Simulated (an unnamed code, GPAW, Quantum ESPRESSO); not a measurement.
# Angle-resolved view of monolayer T-HfTe2

Wanted: the bands by layer, the work function or ionisation potential, and valence spectra of monolayer T-HfTe2.

What experiments report for this system:
- Band energy, lower Te 5p valence band against Fermi level: -0.57 eV (ARPES; single layer grown by MBE on HOPG; 10 K; Measured in the low-temperature CDW state, relative to the Fermi level rather than the valence band top; passing remark). “Observation of possible excitonic charge density waves and metal-insulator transitions in atomically thin semimetals”, 2024, arxiv:2401.13886.

Program: unnamed code, Quantum ESPRESSO 7.5 and GPAW 26.7.0. Level of theory: DFT, PBEsol, plane-wave PAW, default files, scalar-relativistic, in the first sound run; inputs show where later runs differ. Results are calculated unless marked as measured.

## (1) The structure

The structure is trigonal, space group P-3m1 (No. 164). The conventional cell has a = 3.992 Å, b = 3.992 Å, c = 7.032 Å, α = 90.00°, β = 90.00°, γ = 120.00°. Nearest to Hf lie 6 Te at 2.89 Å. Te has 3 Hf at 2.89 Å nearest. Farther neighbours and most contacts between anions are not listed.

Structure file:

```cif
data_structure
_symmetry_space_group_name_H-M 'P 1'
_symmetry_Int_Tables_number 1
_cell_length_a 3.9924
_cell_length_b 3.9924
_cell_length_c 7.0324
_cell_angle_alpha 90.000
_cell_angle_beta 90.000
_cell_angle_gamma 120.000
_cell_volume 97.07
loop_
_atom_site_label
_atom_site_type_symbol
_atom_site_fract_x
_atom_site_fract_y
_atom_site_fract_z
_atom_site_occupancy
Hf1 Hf 0.00000 0.00000 0.00000 1
Te2 Te 0.66667 0.33333 0.75270 1
Te3 Te 0.33333 0.66667 0.24730 1
```

## (2) The crystal that the slab is cut from

The crystal itself, as given and without relaxation, is the reference for what the surface changes.

input.yaml reads:

```yaml
crystal:
  lattice:
    - [3.9924001523, 0.0, 0.0]
    - [-1.9962000762, 3.457519954, 0.0]
    - [0.0, 0.0, 7.03236271]
  atoms:
    - { symbol: Hf, position: [0.0, 0.0, 0.0] }
    - { symbol: Te, position: [0.6666666667, 0.3333333333, 0.75269935] }
    - { symbol: Te, position: [0.3333333333, 0.6666666667, 0.24730065] }
kpoints:
  mp_grid: { grid: [6, 6, 4] }
scf:
  occupations: { method: fermi_dirac, width: 0.05 }
  n_extra_bands: 4
hamiltonian:
  xc: pbesol
  pseudopotentials: { kind: paw }
output:
  forces: true
  stress: true
```

Started as:

```sh
$ dft run input.yaml --threads 4 --pin off --max-ram 12288MiB --backend cpu --events-out ev --progress --plain --runs-dir out
```

Numbers of over 12 decimals in the logs are rounded to 6 here.

Output:

```text
scf.n_extra_bands = 4 over 29 filled bands (N_el = 58.0): the run solves 33 bands
Engine: dft, aarch64-unknown-linux-gnu
Pseudopotentials: kind: paw
Pseudopotential: Hf, paw, valence charge 26, recommended cutoff 420 eV (normal), Hf.paw
Pseudopotential: Te, paw, valence charge 16, recommended cutoff 420 eV (normal), Te.paw
Functional definition: PBEsol
  exchange = pbesol_x
  correlation = pbesol_c
Crystal: 3 atoms, lattice volume = 97.073 Å³
Basis set: ecut = 420 eV, 1943 PW (Γ), exchange–correlation on 54×54×96 points (8 copies of the dense FFT grid, shifted against one another)
Bands: 33, of which v1, the nominal top of the filled ones, is band 29 counted from 1 (28 counted from 0)
Symmetry: 12 space group operations
Space group: P-3m1 (ITA 164), of the structure as read, at distance tolerance 4.6e-5 Å
k-points: 24 of 144
Non-local potential: Hf, projectors of the file, l = 0: 3, l = 1: 2, l = 2: 2, l = 3: 3
Non-local potential: Te, projectors of the file, l = 0: 2, l = 1: 2, l = 2: 2, l = 3: 2
PAW form: soft (Blöchl's): semilocal exchange-correlation on the pseudo side does not see the compensation charge
PAW frozen core: Hf, regenerated for the run's functional, and the local potential with it (the file was generated under x = pbe(κ = 0.804, μ = 0.219515), c = pbe(β = 0.066725))
PAW frozen core: Te, regenerated for the run's functional, and the local potential with it (the file was generated under x = pbe(κ = 0.804, μ = 0.219515), c = pbe(β = 0.066725))
PAW one-centre angular grid: Hf, 590 points (default); XC on 64 Gauss nodes
PAW one-centre angular grid: Te, 590 points (default); XC on 64 Gauss nodes
Initial density: superposition of atomic densities (neutral atoms: chi_scale 0, normalization atom), corrected by the library's trained network
Initial wavefunctions: pseudopotential atomic-orbital guess
Functional: x = pbesol(κ = 0.804, μ = 0.123457), c = pbesol(β = 0.046)
SCF iter   1: F=—  HF=-29403.405389 eV  |F-HF|=—  |Δ(HF+E_count)|=         —  Δρ=2.85e-3  dr2=1.46e-2  ethr=1.77e-3  ⟨swp⟩=6.0  Hψ=3041  notcnv=0
preconditioner: auto → LDOS  [insulator: Δε(μ)=0.138 eV  Ē_g=10.564 eV  σ=0.050 eV  W_gap=0.52  n_scr=22 (ndim 8)  ℏωp=20.6 eV  f_vac=0.110  D(μ)=1.13/eV (n_scr^D=2)  ε∞_Penn≈4.8  β→1.0]
SCF iter   2: F=—  HF=-29403.405375 eV  |F-HF|=—  |Δ(HF+E_count)|=   1.45e-5  Δρ=1.88e-3  dr2=8.25e-3  ethr=2.52e-5  ⟨swp⟩=2.0  Hψ=1752  notcnv=0
SCF iter   3: F=—  HF=-29403.402762 eV  |F-HF|=—  |Δ(HF+E_count)|=   2.61e-3  Δρ=3.57e-4  dr2=2.58e-4  ethr=1.42e-5  ⟨swp⟩=2.0  Hψ=1477  notcnv=0
SCF iter   4: F=—  HF=-29403.402752 eV  |F-HF|=—  |Δ(HF+E_count)|=   9.57e-6  Δρ=7.26e-5  dr2=8.04e-6  ethr=4.45e-7  ⟨swp⟩=2.0  Hψ=943  notcnv=0
SCF iter   5: F=—  HF=-29403.402752 eV  |F-HF|=—  |Δ(HF+E_count)|=   3.57e-7  Δρ=1.90e-5  dr2=3.38e-7  ethr=1.39e-8  ⟨swp⟩=2.0  Hψ=1462  notcnv=0
SCF iter   6: F=-29403.402752 eV  HF=-29403.402752 eV  |F-HF|=5.81e-8  |Δ(HF+E_count)|=   5.04e-8  Δρ=8.61e-6  dr2=7.73e-8  ethr=1.72e-10  ⟨swp⟩=5.0  Hψ=3099  notcnv=0
SCF 1 converged in 6 iterations: F = -29403.402752 eV  dr2 = 7.73e-8
  greatest PAW one-centre occupation: 0.998 electrons in one spin orbital (limit 2), on the Hf atom at site 0 (counted from 0), in its partial waves of l = 3
SCF converged after 6 iterations
Free energy (F): -29403.402752 eV
Harris-Foulkes:  -29403.402752 eV  (|F-HF|=5.81e-8)
Internal energy: -29403.393623 eV  (E = F + TS)
E sigma→0 (E₀):  -29403.398188 eV
Entropy (-TS):   -0.009130 eV (-3.043 meV/atom)
Fermi energy:    10.059461 eV
--- Per-component energies (eV) ---
  E_band       = -713.696128
  E_kinetic    = 781.855314
  E_local      = -10696.556259  (includes V_loc(G=0)·N_el)
  E_nonlocal   = -1854.124601
  E_hartree    = 5433.104541
  E_xc         = -543.103009
  E_vxc        = -472.621336  (∫ρ·V_xc dr)
  E_paw        = -15975.841720  (= ΣΔE_a)
  E_vpaw       = 661.528035  (= ΣTr[D̂ρ^β])
  E_aug_tail   = -0.000360  (compensation charges beyond the density's cutoff)
  E_ewald      = -6550.728250
  E_core_change = 2.000722  (= ΣΔE_core)
  E_smearing   = -0.009130  (= −TS)
  E_closure    = -0.000000  (closes the sum)
  Σ components = -29403.402752   (vs F -29403.402752, Δ=0.00e0)
--- Forces (eV/Å), atoms counted from 1 ---
  atom   1  Hf     0.00000000    -0.00000000     0.00000000
  atom   2  Te     0.00000000    -0.00000000    -0.01010200
  atom   3  Te    -0.00000000     0.00000000     0.01010200
  max |Σ_I F_I| component: 1.16e-18 eV/Å
--- Stress (GPa, compression-positive) ---
       -2.628021      -0.000000      -0.000000
       -0.000000      -2.628021       0.000000
       -0.000000       0.000000      -0.932472
  P = ⅓ Tr σ = -2.0628 GPa (-20.628 kbar)
```

Elapsed: 1.3 s, on 4 threads of Arm Neoverse V2, shared host; peak memory 0.44 GiB.

In the SCF lines HF is the Harris–Foulkes energy and dr2 the Hartree energy of the density residual, in eV; the loop may stop once dr2 is under the threshold and the program's other checks hold. Hψ counts applications of the Hamiltonian.

Numbers from this step:

* free energy: -29403.4028 eV
* energy at zero smearing: -29403.3982 eV
* smearing term TS: 0.009130 eV
* Fermi energy: 10.06 eV
* symmetry operations: 12
* pressure: -2.063 GPa

At -2.1 GPa the cell is away from the equilibrium volume of this level: left free, it would shrink.

## (3) Relaxing the atoms

System of this step: HfTe2. The cell holds 3 atoms: 2 Te and 1 Hf. Its edges and angles: a = 3.992 Å, b = 3.992 Å, c = 18.478 Å, α = 90.0°, β = 90.0°, γ = 120.0°. It derives from HfTe2. How the cell was made: sheets cut from a layered crystal; 1 sheet. Regions: L1, 1 atom (1 Te); L2, 1 atom (1 Hf); L3, 1 atom (1 Te). Vacuum lies along c.

The cut or typed positions aren't at rest, and spectra shift with geometry, so the relaxation comes first. A dispersion term is on.

input.yaml reads:

```yaml
crystal:
  lattice:
    - [3.992400152, 0.0, 0.0]
    - [-1.996200076, 3.457519954, 0.0]
    - [0.0, 0.0, 18.4782157384]
  atoms:
    - { symbol: Te, position: [0.333333333, 0.666666667, 0.594116656] }
    - { symbol: Hf, position: [0.0, 0.0, 0.5] }
    - { symbol: Te, position: [0.666666667, 0.333333333, 0.405883344] }
kpoints:
  mp_grid: { grid: [12, 12, 1] }
scf:
  occupations: { method: fermi_dirac, width: 0.05 }
  n_extra_bands: 8
hamiltonian:
  xc: pbesol
  pseudopotentials: { kind: paw }
  dispersion: d3bj
output:
  forces: true
  write_potential: true
  volumetric_format: []
relax:
  f_tol: 0.03
  max_steps: 45
  cell: { fix: [c, alpha, beta] }
```

Output:

```text
[...]
Crystal: 3 atoms, lattice volume = 255.070 Å³
Basis set: ecut = 420 eV, 5041 PW (Γ), exchange–correlation on 54×54×250 points (8 copies of the dense FFT grid, shifted against one another)
Bands: 37, of which v1, the nominal top of the filled ones, is band 29 counted from 1 (28 counted from 0)
Symmetry: 12 space group operations
[...]
k-points: 19 of 144
[...]
SCF iter   1: F=—  HF=-29404.131722 eV  |F-HF|=—  |Δ(HF+E_count)|=         —  Δρ=1.53e-3  dr2=6.90e-3  ethr=1.77e-3  ⟨swp⟩=8.9  Hψ=3202  notcnv=0  defer=6
[...]
SCF iter   7: F=-29404.130562 eV  HF=-29404.130562 eV  |F-HF|=2.38e-8  |Δ(HF+E_count)|=   1.31e-7  Δρ=2.41e-6  dr2=1.26e-8  ethr=1.72e-10  ⟨swp⟩=9.7  Hψ=4609  notcnv=0
SCF 1 converged in 7 iterations: F = -29404.130562 eV  dr2 = 1.26e-8
[...]
relax step   1: F+E_penalty+E_count = -29404.13056178 eV  Δ(F+E_penalty+E_count) = +0.000e0 eV  max|allowed force component| = 1.641e-1 eV/Å  Δτ_max = 0.0000 Å  P = -1.030 GPa  Ω = 255.070 Å³  fix = [c, alpha, beta]  reactions: c -0.368 GPa  (7 SCF iters, dr2 threshold 1.00e-7 eV, accepted)
Crystal: 3 atoms, lattice volume = 236.993 Å³
Basis set: ecut = 420 eV, 4645 PW (Γ), exchange–correlation on 54×54×250 points (8 copies of the dense FFT grid, shifted against one another)
[...]
iter 1 solved again at ethr=2.11e-4 eV; its pass at ethr=3.10e-3 eV (dr2=1.22e-1 eV) is discarded
[...]
SCF iter   7: F=-29404.215482 eV  HF=-29404.215482 eV  |F-HF|=1.50e-7  |Δ(HF+E_count)|=   5.55e-7  Δρ=6.26e-6  dr2=2.08e-7  ethr=5.17e-10  ⟨swp⟩=10.3  Hψ=5198  notcnv=0
SCF 2 converged in 7 iterations: F = -29404.215482 eV  dr2 = 2.08e-7
[...]
relax step   2: F+E_penalty+E_count = -29404.21548228 eV  Δ(F+E_penalty+E_count) = -8.492e-2 eV  max|allowed force component| = 1.936e-1 eV/Å  Δτ_max = 0.0307 Å  P = +0.137 GPa  Ω = 236.993 Å³  energy of the carried Pulay correction = +1.299e-3 eV  fix = [c, alpha, beta]  reactions: c +0.453 GPa  (7 SCF iters, dr2 threshold 3.00e-7 eV, accepted)
Crystal: 3 atoms, lattice volume = 228.812 Å³
Basis set: ecut = 420 eV, 4477 PW (Γ), exchange–correlation on 54×54×250 points (8 copies of the dense FFT grid, shifted against one another)
[...]
SCF iter   7: F=-29404.206120 eV  HF=-29404.206120 eV  |F-HF|=6.07e-8  |Δ(HF+E_count)|=   4.24e-7  Δρ=3.35e-6  dr2=1.99e-8  ethr=5.17e-10  ⟨swp⟩=9.9  Hψ=4881  notcnv=0
SCF 3 converged in 7 iterations: F = -29404.206120 eV  dr2 = 1.99e-8
relax step   3: F+E_penalty+E_count = -29404.20611967 eV  Δ(F+E_penalty+E_count) = +9.363e-3 eV  max|allowed force component| = 3.153e-1 eV/Å  Δτ_max = 0.0803 Å  P = -0.278 GPa  Ω = 228.812 Å³  energy of the carried Pulay correction = +1.926e-3 eV  fix = [c, alpha, beta]  (7 SCF iters, dr2 threshold 3.00e-7 eV, rejected (line search))
[...]
relax step   4: F+E_penalty+E_count = -29404.22182319 eV  Δ(F+E_penalty+E_count) = -6.341e-3 eV  max|allowed force component| = 3.853e-3 eV/Å  Δτ_max = 0.0312 Å  P = -0.000 GPa  Ω = 233.650 Å³  energy of the carried Pulay correction = +1.552e-3 eV  fix = [c, alpha, beta]  reactions: c -0.020 GPa  (9 SCF iters, accepted)
[...]
SCF iter   1: F=—  HF=-29404.220423 eV  |F-HF|=—  |Δ(HF+E_count)|=         —  Δρ=5.02e-5  dr2=8.27e-7  ethr=8.38e-7  ⟨swp⟩=3.4  Hψ=4923  notcnv=0
eigensolver tolerance schedule: the retry pair's looser diagonalisation over-reported the residual by 586.67 of it (diagonalisation noise at 0.19 of the residual, at the tolerance the schedule requests for it); recorded, not acted on — ethr = c·dr2/N_el stays at c = 1.0e-1
[...]
SCF iter   2: F=—  HF=-29404.220402 eV  |F-HF|=—  |Δ(HF+E_count)|=   2.09e-5  Δρ=4.30e-5  dr2=3.28e-6  ethr=1.43e-9  ⟨swp⟩=3.2  Hψ=1639  notcnv=0
[...]
SCF iter   7: F=-29404.220396 eV  HF=-29404.220396 eV  |F-HF|=1.82e-11  |Δ(HF+E_count)|=  3.38e-10  Δρ=3.09e-8  dr2=1.36e-12  ethr=1.00e-12  ⟨swp⟩=9.1  Hψ=3680  notcnv=0
SCF 5 converged in 7 iterations: F = -29404.220396 eV  dr2 = 1.36e-12
relax step   5: F+E_penalty+E_count = -29404.22039573 eV  Δ(F+E_penalty+E_count) = +1.427e-3 eV  max|allowed force component| = 3.543e-3 eV/Å  Δτ_max = 0.0000 Å  P = -0.002 GPa  Ω = 233.650 Å³  fix = [c, alpha, beta]  reactions: c -0.020 GPa  stress off target by 7.26e-3 GPa on what of the cell is left free  SCF on the basis re-selected at this cell (its energy is not comparable with the rows above)  (7 SCF iters)
basis re-selected at this cell: Δ(F+E_penalty+E_count) = +1.427e-3 eV, ΔP = -0.002 GPa vs the last step (what re-selecting the basis moved, of the pressure what is left beyond the Pulay correction that the steps carried, after the strain that the cell walked since its last selection, with what the two solves' SCF thresholds leave and, on support functions, any second-order correction that the steps lacked; it is no m [...]
SCF converged after 7 iterations
Free energy (F): -29404.220396 eV
[...]
Internal energy: -29404.214691 eV  (E = F + TS)
E sigma→0 (E₀):  -29404.217543 eV
Entropy (-TS):   -0.005705 eV (-1.902 meV/atom)
Fermi energy:    1.360041 eV
[...]
--- Forces (eV/Å), atoms counted from 1 ---
  atom   1  Te     0.00000000    -0.00000000    -0.00354347
  atom   2  Hf     0.00000000     0.00000000     0.00000000
  atom   3  Te     0.00000000     0.00000000     0.00354347
  max |Σ_I F_I| component: 5.78e-19 eV/Å
--- Stress (GPa, compression-positive) ---
        0.007259      -0.000000       0.000000
       -0.000000       0.007259      -0.000000
        0.000000      -0.000000      -0.020334
  P = ⅓ Tr σ = -0.0019 GPa (-0.019 kbar)
--- Band table (eV; the first three rows and the last of 19) ---
  k-point 0: bands = [... 25 lower, -0.4152, -0.2511, 2.1260, 2.1260, 2.2735, 2.4833, 2.4833, 5.3766, ... 4 higher]
  k-point 1: bands = [... 25 lower, -0.3918, 0.1003, 1.1868, 1.6424, 2.2933, 2.8811, 2.9569, 5.2808, ... 4 higher]
  k-point 2: bands = [... 25 lower, -0.3526, -0.1345, 0.3111, 1.1136, 2.0945, 3.1946, 3.4434, 4.8040, ... 4 higher]
  k-point 18: bands = [... 25 lower, -2.4228, -1.2803, -0.8635, -0.8635, 3.2719, 3.5287, 3.5287, 5.5257, ... 4 higher]
--- Relaxed structure (4 steps of the walk, 3 accepted, 1 SCFs on fresh bases) ---
  F+E_penalty+E_count = -29404.22039573 eV   max|allowed force component| = 3.543e-3 eV/Å   (the final SCF, on the basis selected at the relaxed cell)
  cell:  # Å, volume = 233.6501 Å³
    - [3.821094, 0.0, 0]
    - [-1.910547, 3.309164, 0]
    - [0, 0, 18.4782157384]
  atoms:
    - { symbol: Te, position: [0.333333, 0.666667, 0.597467] }
    - { symbol: Hf, position: [0, 0, 0.5] }
    - { symbol: Te, position: [0.666667, 0.333333, 0.402533] }
```

Run time: 11 s. Hardware: 4 threads; peak memory 0.68 GiB; 42 s of CPU time.

The steps of the relaxation:

```csv
step,energy less that of the first step (eV),largest force component (eV/Å),pressure (GPa),volume (Å³)
1,0.0000,0.1641,-1.03,255.07
2,-0.0849,0.1936,0.14,236.99
3,-0.0756,0.3153,-0.28,228.81
4,-0.0913,0.0039,0.00,233.65
5*,-0.0898,0.0035,0.00,233.65
```

Relaxation steps marked * repeat the geometry before them on a plane-wave basis chosen anew for their cell, so energy and pressure can jump there. Relaxation step 3 was tried and not accepted.

Forces are held to the 12 operations that the run works with; a distortion that breaks them can't arise in this run.

```
cell as run  before  after  change
      a (Å)   3.992  3.821  -4.3 %
      b (Å)   3.992  3.821  -4.3 %
```

The atoms that moved most (Å, along periodic axes as changes of fractional coordinates times the final cell, across vacuum about the mean position):

| atom | dx | dy | dz | length |
| --- | --- | --- | --- | --- |
| Te1 | 0.000 | 0.000 | 0.062 | 0.062 |
| Te3 | 0.000 | 0.000 | -0.062 | 0.062 |

Final coordinates:

```cif
data_structure
_symmetry_space_group_name_H-M 'P 1'
_symmetry_Int_Tables_number 1
_cell_length_a 3.8211
_cell_length_b 3.8211
_cell_length_c 18.4782
_cell_angle_alpha 90.000
_cell_angle_beta 90.000
_cell_angle_gamma 120.000
_cell_volume 233.65
loop_
_atom_site_label
_atom_site_type_symbol
_atom_site_fract_x
_atom_site_fract_y
_atom_site_fract_z
_atom_site_occupancy
Te1 Te 0.33333 0.66667 0.59747 1
Hf2 Hf 0.00000 0.00000 0.50000 1
Te3 Te 0.66667 0.33333 0.40253 1
```

Numbers from this step:

| Property | Result |
| --- | --- |
| free energy | -29404.2204 eV |
| energy at zero smearing | -29404.2175 eV |
| smearing term TS | 0.005705 eV |
| Fermi energy | 1.360 eV |
| pressure | -0.001938 GPa |
| work function, upper face | 4.761 eV |
| work function, lower face | 4.761 eV |

The relaxation ends with a largest force component of 0.0035 eV/Å.

(Part 1 of 7 ends here.)

[Logs are printed without paths, hosts, clocks, repeated set-up lines and the standing remarks that a program may print on its own settings, such as how far it seeks lower states.]

[Hosts, paths, dates, database ids (printed as entryN), source tags and the programs' standing remarks are cut or masked in the printed files.]

[Maps of the electrostatic potential energy from the unnamed code leave out the sawtooth potential of an applied field or a dipole correction, so their vacuum need not be flat; work functions include it.]
